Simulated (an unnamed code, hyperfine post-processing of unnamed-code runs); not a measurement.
# Hyperfine shifts in K2CuF4 from spin-polarised DFT, part 2 of 2

Wanted: contact shifts and dipolar anisotropies of 19F and 39K in paramagnetic K2CuF4 at 320 K.

DFT, PBEsol+U, plane-wave PAW, default files, collinear spin, scalar-relativistic.

So far. Step 2 (All moments parallel): Spin density in the ac plane of the conventional cell at fractional y = 0.000, with atoms of Cu and K and F within 0.2 Å of it.

## Step 3: Spin flips

Above the ordering point the moments are not free: their couplings set the Weiss constant, which scales every shift. Reversing one ion measures these couplings, and shows at once how much of each shift that ion sends.

The input, input.yaml:

```yaml
crystal:
  lattice:
    - [6.367, -2.95215, 0.0]
    - [6.367, 2.95215, 0.0]
    - [0.0, 0.0, 5.9043]
  atoms:
    - { symbol: Cu, position: [0.5, 0.5, 0.5], spin: -0.8 }
    - { symbol: Cu, position: [0.0, 0.0, 0.0], spin: 0.8 }
    - { symbol: K, position: [0.1406710526, 0.1406710526, 0.5] }
    - { symbol: K, position: [0.3593289474, 0.3593289474, 0.0] }
    - { symbol: K, position: [0.8593289474, 0.8593289474, 0.5] }
    - { symbol: K, position: [0.6406710526, 0.6406710526, 0.0] }
    - { symbol: F, position: [0.3472024511, 0.3472024511, 0.5] }
    - { symbol: F, position: [0.1527975489, 0.1527975489, 0.0] }
    - { symbol: F, position: [0.6527975489, 0.6527975489, 0.5] }
    - { symbol: F, position: [0.8472024511, 0.8472024511, 0.0] }
    - { symbol: F, position: [0.7288904333, 0.2711095667, 0.2711099216] }
    - { symbol: F, position: [0.2711095667, 0.7288904333, 0.7288900784] }
    - { symbol: F, position: [0.2288904333, 0.7711095667, 0.2288900784] }
    - { symbol: F, position: [0.7711095667, 0.2288904333, 0.7711099216] }
magnetization:
  spin_polarized: true
kpoints:
  mp_grid: { grid: [5, 5, 4] }
scf:
  lower_state_search: "off"
  occupations: { method: fermi_dirac, width: 0.02 }
hamiltonian:
  xc: pbesol
  hubbard: [{ species: Cu, l: d, u_eff: 6 }]
output:
  efg:
    contact_densities: true
    quadrupole_moments_barn: { Cu: -0.22, K: 0.0603 }
  forces: false
```

The run is started by

```sh
> dft run input.yaml --threads 4 --pin off --max-ram 8192MiB --backend cpu --events-out ev --progress --plain --runs-dir out
```

What it wrote:

```text
[a pick of lines, long numbers rounded; other set-up, energy and force rows are left out]
[...]
atom   1  Cu V_zz =   -22.082564   η = 0.0332   by run symmetry: allowed   C_q = +117.4699 MHz
[...]
atom   2  Cu V_zz =   -22.082542   η = 0.0332   by run symmetry: allowed   C_q = +117.4698 MHz
[...]
atom   3  K  V_zz =    -0.605320   η = 0.0093   by run symmetry: allowed   C_q = -0.8826 MHz
[...]
atom   4  K  V_zz =    -0.605319   η = 0.0093   by run symmetry: allowed   C_q = -0.8826 MHz
[...]
atom   5  K  V_zz =    -0.605320   η = 0.0093   by run symmetry: allowed   C_q = -0.8826 MHz
[...]
atom   6  K  V_zz =    -0.605319   η = 0.0093   by run symmetry: allowed   C_q = -0.8826 MHz
[...]
atom   7  F  V_zz =    +8.230268   η = 0.0943   by run symmetry: allowed
[...]
atom   8  F  V_zz =    +8.230288   η = 0.0943   by run symmetry: allowed
[...]
atom   9  F  V_zz =    +8.230268   η = 0.0943   by run symmetry: allowed
[...]
atom  10  F  V_zz =    +8.230288   η = 0.0943   by run symmetry: allowed
[...]
atom  11  F  V_zz =   +10.023737   η = 0.1441   by run symmetry: allowed
[...]
atom  12  F  V_zz =   +10.023737   η = 0.1441   by run symmetry: allowed
[...]
atom  13  F  V_zz =   +10.023755   η = 0.1441   by run symmetry: allowed
[...]
atom  14  F  V_zz =   +10.023755   η = 0.1441   by run symmetry: allowed
[...]
Occupation matrices written to <dir>
```

Elapsed: 36 s, on 4 threads of Arm Neoverse V2, shared host; peak memory 1.5 GiB.

The parallel state has -25653.0388 eV at zero smearing. Each flip reverses one ion with all its periodic images. It gives an energy and, by half the change of the contact field, the share of that set of ions in each shift at 320 K (ppm; atoms of one site can get unlike shares):

```tsv
atom reversed	energy (eV)	change (meV)	F(1)	F(2)	K
Cu1	-25653.0295	9.2	106 / 4410	-337 / 4550	-89 / 326
```

In mean-field theory Θ = ΔE (S + 1) / (6 S k_B): Θ = 54 K. Couplings between an ion and its own images are missing, but in this cell they lie beyond the nearest magnetic neighbours. Θ = 0 is used for the shifts.

## Step 4: Other levels of theory

Spin transfer to the ligands hangs on how far the functional delocalises the open shell, so other levels show how much the fields depend on it.

Contact fields (T) with all moments parallel; times on 4 threads of Arm Neoverse V2, shared host. B3LYP ran on a 3×3×3 mesh, against 5×5×4 for the first row. Each level takes the cutoff that its files ask for.

```tsv
level	moment (μB)	time	F(1)	F(2)	K
PBEsol +U Cu 6 eV	2.00	29 s	2.15	2.01	0.113
r2SCAN +U Cu 1 eV	2.00	44 s	2.75	2.15	0.0851
PBEsol +U Cu 4 eV	2.00	29 s	2.27	1.94	0.118
B3LYP	2.00	76 s	2.62	2.32	0.0785
```

## Step 5: Scaling to the paramagnet

The shift is δ = B · g μB (S + 1) / (3 k_B (T − Θ)) with g = 2; at 320 K and Θ = 0 K one tesla gives 2099 ppm. The anisotropy is a sum over point dipoles on the Cu ions, scaled alike; on atoms bound to Cu, spin in their own p shell adds an anisotropy that this leaves out.

```tsv
site	nucleus	δ_iso (ppm)	with the calculated Θ	reduced anisotropy (ppm)	asymmetry
F(1)	19F	4520	5430	523	0.00
F(2)	19F	4220	5060	872	0.14
K	39K	237	284	-2.9	0.00
```

The reduced anisotropy is δ_zz − δ_iso, with zz the principal value farthest from δ_iso. The Weiss constant adds its own doubt: exchange couplings from semilocal functionals with a U can miss even their sign, and a Θ lower by 100 K would lower every shift by 24 %.

19F MAS at 4.7 T (188.4 MHz), 40 kHz, 320 K; contact and dipolar shift alone, no orbital or quadrupolar part; lines under 1.5 % of the strongest are left out. NMR lines, with heights relative to the strongest:

```tsv
position (ppm)	label	intensity
3578.7	F(2) -3	6.4
3791.1	F(2) -2	39
4003.5	F(2) -1	79
4093.8	F(1) -2	8.4
4215.8	F(2) centre	37
4306.2	F(1) -1	72
4428.2	F(2) +1	15
4518.5	F(1) centre	100
4640.5	F(2) +2	38
4730.9	F(1) +1	32
4852.9	F(2) +3	16
4943.2	F(1) +2	23
5065.2	F(2) +4	7.5
5155.6	F(1) +3	3.9
5277.6	F(2) +5	1.9
```

## Step 6: Results

```
spin of Cu                                   : 0.50
Weiss constant, mean field (rough, not used) : 54 K
19F contact shift at 320 K, Θ = 0 K          : 4520, 4220 ppm
39K contact shift at 320 K, Θ = 0 K          : 237 ppm
```

**Reading.** At 320 K the Cu moments shift 19F on F(1) by 4520 ppm, 19F on F(2) by 4220 ppm and 39K on K by 237 ppm, scaled with a pure Curie law. No measured Weiss constant is at hand, and the one from single flips is too rough to scale with, so the shifts are given for a pure Curie law; each 30 K of Θ would move them by about 9 %. The calculated Θ of 54 K would multiply them by 1.20. Over the levels shown that keep the moment, the field at F(1) runs from 2.15 T (PBEsol +U Cu 6 eV) to 2.75 T (r2SCAN +U Cu 1 eV). 2 further runs of this session (trial settings, or flips that did not finish) are not shown. All this holds only well above the ordering temperature and the strongest exchange, neither of which is computed. The orbital (chemical) shift and the pseudocontact shift from g anisotropy are not included. g = 2 is used; Cu²⁺ has g near 2.2, which would raise the shifts by about a tenth. For anions bound to the magnetic ion the point-dipole anisotropy lacks the spin in their own p orbitals, and their lines are broad and relax fast. On F(1) and F(2) total and valence fields differ by over a quarter of the total (by up to 0.45 times the total); that core part hangs on the functional and on the program's treatment of the cores, and where it exceeds the total neither size nor sign of the shift is settled. The dipole sum is for a spherical crystallite; bulk susceptibility, which broadens real lines, and quadrupolar couplings are left out.

[Logs are printed without paths, hosts, clocks, repeated set-up lines and the standing remarks that a program may print on its own settings, such as how far it seeks lower states.]

[Hosts, paths, dates, database ids (printed as entryN), source tags and the programs' standing remarks are cut or masked in the printed files.]
